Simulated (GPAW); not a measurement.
# Core-hole calculation of the K K edge in K (Fm-3m), part 2 of 2

What does one-electron theory with a core hole give for the K K edge of K (Fm-3m)?

GPAW 26.7.0; X-ray absorption from dipole matrix elements to empty bands, plane-wave PAW LDA.

So far. Step 2 (Ground state of the crystal): The mesh shows no gap, so the system is treated as a metal and the core electron is put at the Fermi level (neutral cell). Step 3 (Spectrum without a core hole, K atom 1): Main maxima below 30 eV (height): 1.6 eV (0.92), 4.2 eV (0.78), 7.3 eV (2.37), 14.3 eV (1.45) and 28.3 eV (1.24). A K edge sees empty p states on the absorber.

This is not the structure that K takes at ambient pressure and room temperature (bcc); it is a model or a phase of other conditions.

### 5. Spectrum with XCH, K atom 1

The holes are 6.8 Å apart. In GPAW the data set carries the hole's charge, so charge=0 means a charged cell and charge=-1 a neutral one. The excited electron is kept in the cell, where it fills the lowest empty states and screens the hole. After the field has converged, empty bands are computed with the density fixed and the dipole matrix elements are summed.

xas.py

```python
import numpy as np
from ase import Atoms
from ase.parallel import parprint, paropen
from gpaw import GPAW, PW, FermiDirac, Mixer, MixerDif, setup_paths
from gpaw.test import gen
setup_paths.insert(0, '.')
gen('K', name='fch1s', xcname='LDA', corehole=(1, 0, 1), write_xml=True)
from gpaw.mpi import world
world.barrier()

atoms = Atoms('K4',
    cell=[[-6.78374564, 0, 0],
     [0, 0, 6.78374564],
     [0, 6.78374564, 0]],
    scaled_positions=[[0, 0, 0],
     [0, 0.5, 0.5],
     [0.5, 0, 0.5],
     [0.5, 0.5, 0]],
    pbc=True)
atoms.calc = calc = GPAW(legacy_gpaw=True, mode=PW(430), xc='LDA', setups={0: 'fch1s'},
    kpts={'size': (4, 4, 4), 'gamma': True}, occupations=FermiDirac(0.1),
    charge=-1, mixer=Mixer(0.1, 5, 50), maxiter=150,
    convergence={'density': 0.0001}, txt='scf.txt')
energy = atoms.get_potential_energy() + calc.get_reference_energy()
ef = calc.get_fermi_level()
out = dict(energy=energy, fermi=ef, forces=atoms.get_forces().tolist())
parprint(f'all-electron energy {energy:.4f} eV, Fermi level {ef:.4f} eV')
ev = np.array([[calc.get_eigenvalues(k, s) for k in range(len(calc.get_ibz_k_points()))] for s in range(calc.get_number_of_spins())])
out['homo'], out['lumo'], out['counts'] = ev[ev < ef].max(), ev[ev > ef].min(), sorted(set((ev < ef).sum((0, 2)).tolist()))
out['filled'] = (ev[:, 0] < ef).sum(1).tolist()

from ase.units import Ha
from gpaw.xas import dipole_matrix_elements
nb = int(calc.get_number_of_electrons() / 2) + 188
top, nb = nb, nb + 8 + nb // 12
nscf = calc.fixed_density(kpts={'size': (5, 5, 5), 'gamma': True}, nbands=nb,
    convergence={'bands': top, 'eigenstates': 1e-5}, maxiter=60, txt='nscf.txt')
cell = atoms.cell.array
ops = [cell.T @ U.T @ np.linalg.inv(cell.T) for U in nscf.wfs.kd.symmetry.op_scc]
E = np.arange(-6, 34, 0.1)
fwhm = np.interp(E, [4, 25], [0.9, 3.5])
Y, X, zero, highest = 0, 0, 1e9, 1e9
for spin in range(nscf.get_number_of_spins()):
    wfs = nscf.wfs
    A = dipole_matrix_elements(wfs.setups[0])
    eps = np.zeros((wfs.kd.nibzkpts, nb))
    d = np.zeros((3, A.shape[1], wfs.kd.nibzkpts, nb), complex)
    for kpt in wfs.kpt_u:
        if kpt.s == spin and 0 in kpt.P_ani:
            eps[kpt.k] = kpt.eps_n * Ha
            d[:, :, kpt.k] = (kpt.weight * wfs.nspins / 2) ** 0.5 * np.inner(A, kpt.P_ani[0])
    world.sum(eps)
    world.sum(d)
    T = np.einsum('amkn,bmkn->abkn', d, d.conj()).real
    T = sum(np.einsum('ai,ijkn,bj->abkn', R, T, R) for R in ops) / len(ops)
    empty = eps > ef
    zero, highest = min(zero, eps[empty].min()), min(highest, eps[:, top - 1].min())
    lines = [(eps, T, empty)] if spin == 0 else lines + [(eps, T, empty)]
for eps, T, empty in lines:
    f = np.einsum('aakn->akn', T).reshape(3, -1)
    x = eps.ravel() - zero
    w = np.interp(x, E, fwhm) / 2.35482
    g = np.exp(-0.5 * ((E[:, None] - x) / w) ** 2) / (w * (2 * np.pi) ** 0.5)
    Y = Y + (f * empty.ravel()) @ g.T
    X = X + (f * ~empty.ravel()) @ g.T
out.update(E=E.round(2).tolist(), xas=Y.tolist(), xes=X.tolist(), zero=zero, valid=highest - zero, nk=len(eps), nb=nb)
for i in range(0, len(E), 10):
    parprint(f'{E[i]:7.2f}', *(f'{v:10.3e}' for v in Y[:, i]))
import json
with paropen('out.json', 'w') as f:
    json.dump(out, f)
```

Launch:

```
$ OMP_NUM_THREADS=1 mpirun -n 4 gpaw python xas.py
```

Numbers of over 12 decimals in the logs are rounded to 6 here.

Output:

```text
Input parameters:
  charge: -1
  convergence: {density: 0.0001}
  kpts: {gamma: True,
         size: (4, 4, 4)}
  maxiter: 150
  mixer: {backend: pulay,
          beta: 0.1,
          method: separate,
          nmaxold: 5,
          weight: 50}
  mode: {ecut: 430.0,
         name: pw}
  occupations: {fixmagmom: False,
                name: fermi-dirac,
                width: 0.1}
  setups: {0: fch1s}

Initialize ...

[... PAW data sets ...]

Reference energy: -61743.490847  # eV

Spin-paired calculation

[... convergence settings ...]
Symmetries present (total): 48
  [... symmetry matrices ...]

64 k-points: 4 x 4 x 4 Monkhorst-Pack grid + [1/8,1/8,1/8]
10 k-points in the irreducible part of the Brillouin zone
       k-points in crystal coordinates                weights
   0:     0.00000000    0.00000000    0.00000000          1/64
   1:     0.25000000    0.00000000    0.00000000          6/64
   2:     0.25000000    0.25000000    0.00000000         12/64
   3:     0.25000000    0.25000000    0.25000000          8/64
   4:     0.50000000    0.00000000    0.00000000          3/64
   5:     0.50000000    0.25000000    0.00000000         12/64
   6:     0.50000000    0.25000000    0.25000000         12/64
   7:     0.50000000    0.50000000    0.00000000          3/64
   8:     0.50000000    0.50000000    0.25000000          6/64
   9:     0.50000000    0.50000000    0.50000000          1/64

Wave functions: Plane wave expansion
  Cutoff energy: 430.000 eV
  Number of coefficients (min, max): 6272, 6382
  Pulay-stress correction: 0.000000 eV/Ang^3 (de/decut=0.000000)
  Using FFTW library
  Wavefunction extrapolation:
    Improved wavefunction reuse through dual PAW basis

Occupation numbers: Fermi-Dirac:
  width: 0.1000  # eV

Eigensolver
   Davidson(niter=2)

Densities:
  Coarse grid: 35*35*35 grid
  Fine grid: 70*70*70 grid
  Total Charge: 0.000000

Density mixing:
  Method: separate
  Backend: pulay
  Linear mixing parameter: 0.1
  old densities: 5
  Width of damping distribution: 1.1
  Damping of long wavelength oscillations: 50

[... Hamiltonian set-up ...]
Number of atoms: 4
Number of atomic orbitals: 20
Number of bands in calculation: 20
Number of valence electrons: 37
Bands to converge: occupied

... initialized

Initializing position-dependent things.

Density initialized from atomic densities
Creating initial wave functions:
  20 bands from LCAO basis set

                  K

       K

          K

               K

Atomic positions and initial magnetic moments

Positions:
   0 K      0.000000    0.000000    0.000000    ( 0.0000,  0.0000,  0.0000)
   1 K      0.000000    3.391873    3.391873    ( 0.0000,  0.0000,  0.0000)
   2 K     -3.391873    3.391873    0.000000    ( 0.0000,  0.0000,  0.0000)
   3 K     -3.391873    0.000000    3.391873    ( 0.0000,  0.0000,  0.0000)

Unit cell:
           periodic     x           y           z      points  spacing
  1. axis:    yes   -6.783746    0.000000    0.000000    35     0.1938
  2. axis:    yes    0.000000    0.000000    6.783746    35     0.1938
  3. axis:    yes    0.000000    6.783746    0.000000    35     0.1938

  Lengths:   6.783746   6.783746   6.783746
  Angles:   90.000000  90.000000  90.000000

Effective grid spacing dv^(1/3) = 0.1938

iter:   1   -15.512413
iter:   2   -14.465665   -1.17  -1.06
iter:   3   -12.079961   -0.29  -1.10
iter:   4   -11.892865   -2.19  -1.43
iter:   5   -12.452963   -1.01  -1.50
iter:   6   -11.859850   -1.32  -1.43
iter:   7   -11.889418   -2.06  -2.25
iter:   8   -11.856868   -2.84  -1.98
iter:   9   -11.855820   -2.84  -2.39
iter:  10   -11.854457c  -3.62  -2.58
iter:  11   -11.854260c  -3.94  -2.92
iter:  12   -11.854432c  -4.46  -3.29
iter:  13   -11.854449c  -4.69  -3.40
iter:  14   -11.854481c  -4.80  -3.49
iter:  15   -11.854474c  -5.02  -3.67
iter:  16   -11.854483c  -5.21  -3.94
iter:  17   -11.854501c  -5.37  -3.96
iter:  18   -11.854528c  -5.58  -4.13c
iter:  19   -11.854540c  -5.75  -4.45c
iter:  20   -11.854541c  -5.94  -4.73c
iter:  21   -11.854543c  -6.09  -4.80c
iter:  22   -11.854538c  -6.20  -4.78c
iter:  23   -11.854554c  -6.37  -4.64c
iter:  24   -11.854555c  -6.52  -4.95c
[...]
iter:  52   -11.854534c  -7.27  -6.45c
iter:  53   -11.854534c  -7.33  -6.51c
iter:  54   -11.854533c  -7.37  -6.71c
iter:  55   -11.854533c  -7.43c -6.85c

Converged after 55 iterations.

Dipole moment: (0.000000, -0.000000, -0.000000) |e|*Ang

Energy contributions relative to reference atoms: (reference = -61743.490847)

Kinetic:        -14.054877
Potential:      +13.826265
External:        +0.000000
XC:              -8.739508
Entropy (-ST):   -0.128263
Local:           -2.822281
SIC:             +0.000000
--------------------------
Free energy:    -11.918664
Extrapolated:   -11.854533

Showing only first 2 kpts
 Kpt  Band  Eigenvalues  Occupancy
  0    16     -1.74210    2.00000
  0    17      1.06700    0.02002
  0    18      1.06700    0.02002
  0    19      1.17011    0.00718

  1    16     -1.52696    2.00000
  1    17      0.21058    1.96295
  1    18      1.18023    0.00649
[...]
Fermi level: 0.60756

No gap
No difference between direct/indirect transitions

Forces in eV/Ang:
  0 K    -0.00000    0.00000   -0.00000
  1 K     0.00000   -0.00000   -0.00000
  2 K     0.00000   -0.00000   -0.00000
  3 K     0.00000    0.00000   -0.00000
Scalar-relativistic atomic LDA calculation for K (Potassium, Z=19)
Core hole in 1s state (1s occupation: 1.0)
600 radial gridpoints.
|------------------------------------------------|
|------------------------------------------------|
[... the atom generator's iteration count ...]

Energy contributions:
-------------------------
Kinetic:     +469.366302
XC:           -26.651020
Potential:   -910.221085
-------------------------
Total:       -467.505804

state      eigenvalue         ekin         rmax
-----------------------------------------------
1s^1.0 :  -137.009401   178.002510        0.053
2s^2.0 :   -14.952275    30.996296        0.308
2p^6.0 :   -12.557947    30.837461        0.248
3s^2.0 :    -1.923222     6.111175        1.010
3p^6.0 :    -1.291340     5.210461        1.046
4s^1.0 :    -0.332521     0.861316        3.154
-----------------------------------------------
(units: Bohr and Hartree)

Generating PAW setup
Kinetic energy of the core from tauc = 426.649692
Cutoffs:
rc(s)=2.120
rc(p)=2.090
rc(d)=1.770
rc(vbar)=2.070
rc(comp)=2.090
rc(nct)=2.120

Kinetic energy of the core states: 425.019867
Charge: 1.0
Core electrons: 9.0
Valence electrons: 9.0
Pseudo-core charge: 0.000157
Shape function alpha=2.289
Pseudo-electron charge 6.225162
state    eigenvalue         norm
--------------------------------
3s(2) :    -1.923222     0.851849
4s(1) :    -0.332521     0.979351
3p(6) :    -1.291340     0.590326
*p    :    -0.291340
*d    :     0.000000
--------------------------------

Diagonalizing with gridspacing h=0.050

state   all-electron     PAW
-------------------------------
3s:      -1.923222    -1.923900
3p:      -1.291340    -1.292876
*d:                   -0.316348
*f:                   -0.033378
-------------------------------
all-electron energy -61755.3454 eV, Fermi level 0.6076 eV
[...]
31.00  8.703e-07  8.703e-07  8.703e-07
  32.00  8.127e-07  8.127e-07  8.127e-07
  33.00  7.657e-07  7.657e-07  7.657e-07
```

Wall time 4.3 min (4 MPI ranks of Arm Neoverse N1, shared host); peak memory 0.31 GiB; 17 min of CPU time.

The K K spectrum, K atom 1, excited-electron core hole (neutral cell) (energy from the lowest empty level; intensity scaled to a mean of 1 over the first 20 eV):

| E (eV) | intensity |
| --- | --- |
| -2.0 | 0.00 |
| -1.0 | 0.01 |
| 0.0 | 0.54 |
| 1.0 | 1.39 |
| 2.0 | 0.52 |
| 3.0 | 0.42 |
| 4.0 | 1.01 |
| 5.0 | 1.16 |
| 6.0 | 1.98 |
| 7.0 | 1.70 |
| 8.0 | 0.92 |
| 9.0 | 0.41 |
| 10.0 | 0.37 |
| 11.0 | 0.60 |
| 12.0 | 0.99 |
| 13.0 | 1.31 |
| 14.0 | 1.32 |
| 15.0 | 1.20 |
| 16.0 | 1.04 |
| 17.0 | 0.92 |
| 18.0 | 0.91 |
| 19.0 | 0.93 |
| 20.0 | 0.94 |
| 21.0 | 0.91 |
| 22.0 | 0.86 |
| 23.0 | 0.82 |
| 24.0 | 0.83 |
| 25.0 | 0.91 |
| 26.0 | 1.04 |
| 27.0 | 1.12 |
| 28.0 | 1.10 |
| 29.0 | 1.01 |
| 30.0 | 0.91 |
| 31.0 | 0.84 |
| 32.0 | 0.78 |

Main maxima below 30 eV (height): 1.2 eV (1.53), 6.3 eV (2.02), 13.5 eV (1.34) and 27.3 eV (1.12). 

The total-energy difference is 3612.55 eV. One term is added: -19.73 eV, since the hole is spin-paired here and a spin-polarised one costs that much less in the free atom (computed apart). The photon energy is then 3592.82 eV. The tabulated edge of the element is 3608.4 eV. The functional leaves an error in such absolute values: in the free atom LDA prices this hole 11.1 eV below PBE (computed apart), and PBE is itself good to a few eV.

### 6. Spectrum with XCH, K atom 1

Another set-up is tried: smearing (eV) to 1.5.

xas.py: that of step 5 with these lines changed.

```diff
@@ -20,3 +20,3 @@
 atoms.calc = calc = GPAW(legacy_gpaw=True, mode=PW(430), xc='LDA', setups={0: 'fch1s'},
-    kpts={'size': (4, 4, 4), 'gamma': True}, occupations=FermiDirac(0.1),
+    kpts={'size': (4, 4, 4), 'gamma': True}, occupations=FermiDirac(1.5),
     charge=-1, mixer=Mixer(0.1, 5, 50), maxiter=150,
@@ -35,3 +35,3 @@
 top, nb = nb, nb + 8 + nb // 12
-nscf = calc.fixed_density(kpts={'size': (5, 5, 5), 'gamma': True}, nbands=nb,
+nscf = calc.fixed_density(kpts={'size': (3, 3, 3), 'gamma': True}, nbands=nb,
     convergence={'bands': top, 'eigenstates': 1e-5}, maxiter=60, txt='nscf.txt')
```

Output:

```text
Input parameters:
  charge: -1
  convergence: {density: 0.0001}
  kpts: {gamma: True,
         size: (4, 4, 4)}
  maxiter: 150
  mixer: {backend: pulay,
          beta: 0.1,
          method: separate,
          nmaxold: 5,
          weight: 50}
  mode: {ecut: 430.0,
         name: pw}
  occupations: {fixmagmom: False,
                name: fermi-dirac,
                width: 1.5}
  setups: {0: fch1s}

Initialize ...

[...]
*p    :    -0.291340
*d    :     0.000000
--------------------------------

Diagonalizing with gridspacing h=0.050

state   all-electron     PAW
-------------------------------
3s:      -1.923222    -1.923900
3p:      -1.291340    -1.292876
*d:                   -0.316348
*f:                   -0.033378
-------------------------------
all-electron energy -61757.4086 eV, Fermi level 1.1005 eV
[...]
32.00  7.411e-07  7.411e-07  7.411e-07
  33.00  7.900e-07  7.900e-07  7.900e-07
[key lines of the parts left out:]
Converged after 120 iterations.
Dipole moment: (0.000000, -0.000000, -0.000000) |e|*Ang
Free energy:    -17.678781
Fermi level: 1.10051
```

Elapsed: 3 min, on 4 MPI ranks; peak memory 0.32 GiB.

The run finished. A setting was moved off its sound value on purpose, so it serves as a test and not as the result.

The fault put into the input: the smearing is far too wide.

This run also has another mesh (3×3×3 against 5×5×5), so the 19 % r.m.s. difference can't be laid on the changed setting alone. The highest intensity below 24 eV goes from 6.3 eV (2.02) to 6.0 eV (2.07).

| E (eV) | first run | this run |
| --- | --- | --- |
| -2.0 | 0.00 | 0.00 |
| -0.5 | 0.12 | 0.13 |
| 1.0 | 1.39 | 1.31 |
| 2.5 | 0.46 | 0.32 |
| 4.0 | 1.01 | 1.00 |
| 5.5 | 1.63 | 1.87 |
| 7.0 | 1.70 | 1.25 |
| 8.5 | 0.63 | 0.46 |
| 10.0 | 0.37 | 0.41 |
| 11.5 | 0.77 | 1.02 |
| 13.0 | 1.31 | 1.38 |
| 14.5 | 1.27 | 1.11 |
| 16.0 | 1.04 | 1.06 |
| 17.5 | 0.90 | 0.88 |
| 19.0 | 0.93 | 0.95 |
| 20.5 | 0.93 | 0.86 |
| 22.0 | 0.86 | 0.89 |
| 23.5 | 0.82 | 0.86 |
| 25.0 | 0.91 | 0.91 |
| 26.5 | 1.09 | 1.10 |
| 28.0 | 1.10 | 1.13 |
| 29.5 | 0.96 | 0.93 |
| 31.0 | 0.84 | 0.74 |

### 7. With and without the hole

Both curves are counted from their own zero, so only the shift of weight within the empty states shows.

| E (eV) | no hole | XCH |
| --- | --- | --- |
| -2.0 | 0.00 | 0.00 |
| -1.0 | 0.00 | 0.01 |
| 0.0 | 0.26 | 0.54 |
| 1.0 | 0.76 | 1.39 |
| 2.0 | 0.80 | 0.52 |
| 3.0 | 0.35 | 0.42 |
| 4.0 | 0.74 | 1.01 |
| 5.0 | 0.54 | 1.16 |
| 6.0 | 0.97 | 1.98 |
| 7.0 | 2.25 | 1.70 |
| 8.0 | 1.92 | 0.92 |
| 9.0 | 0.92 | 0.41 |
| 10.0 | 0.38 | 0.37 |
| 11.0 | 0.46 | 0.60 |
| 12.0 | 0.70 | 0.99 |
| 13.0 | 1.13 | 1.31 |
| 14.0 | 1.43 | 1.32 |
| 15.0 | 1.39 | 1.20 |
| 16.0 | 1.25 | 1.04 |
| 17.0 | 1.12 | 0.92 |
| 18.0 | 1.06 | 0.91 |
| 19.0 | 1.07 | 0.93 |
| 20.0 | 1.07 | 0.94 |
| 21.0 | 1.05 | 0.91 |
| 22.0 | 1.00 | 0.86 |
| 23.0 | 0.95 | 0.82 |
| 24.0 | 0.91 | 0.83 |
| 25.0 | 0.92 | 0.91 |
| 26.0 | 1.02 | 1.04 |
| 27.0 | 1.16 | 1.12 |
| 28.0 | 1.24 | 1.10 |
| 29.0 | 1.22 | 1.01 |
| 30.0 | 1.14 | 0.91 |
| 31.0 | 1.06 | 0.84 |
| 32.0 | 1.00 | 0.78 |

With each curve scaled to its own mean, the area from −2 to 6 eV with the hole is 6.0 against 3.9, and the centre of weight from −1 to 20 eV moves by -0.9 eV: the hole pulls the absorber's empty states down.

### 8. Summary of results

| Item | Value |
| --- | --- |
| absorber and edge | K K, atom 1 of the ground-state input (counted from 1) |
| surroundings | 12 K at 4.80 Å (cuboctahedral, site symmetry m-3m) |
| highest intensity below 24 eV | 6.3 eV above the zero, height 2.02 |
| photon energy of the zero, with the added terms | 3592.8 eV (raw 3612.5 eV; LDA puts this hole about 11 eV below PBE, itself good to a few eV) |

The K K edge of atom 1, with 12 K at 4.80 Å (cuboctahedral, site symmetry m-3m), has its highest intensity of the first 24 eV at 6.3 eV above the zero, near 3599 eV in photon energy (LDA puts this hole about 11 eV below PBE, itself good to a few eV), 2.0 times the mean level of the first 20 eV (Gaussian full width 0.9 eV up to 4 eV, rising linearly to 3.5 eV at 25 eV). With each curve scaled to its own mean, the area from −2 to 6 eV with the hole is 6.0 against 3.9, and the centre of weight from −1 to 20 eV moves by -0.9 eV: the hole pulls the absorber's empty states down. Lifetime broadening is put in by hand, and intensities beyond about 20 eV depend on it and on the partial waves. The structure is a computed Materials Project entry and may be a hypothetical form.

[Banner, clock and machine lines of the logs are left out without a mark of their own.]

[Logs are printed without paths, hosts, clocks, repeated set-up lines and the standing remarks that a program may print on its own settings, such as how far it seeks lower states.]

[Hosts, paths, dates, database ids (printed as entryN), source tags and the programs' standing remarks are cut or masked in the printed files.]

[Lists of maxima count a maximum above −3 eV only where it reaches 4 % of the highest in the window and stands out from its surroundings by 2 % of it (1.5 % where it reaches 55 %); shoulders and weaker maxima are passed over, and of the rest the first, up to two pre-edge ones and the few strongest are named.]
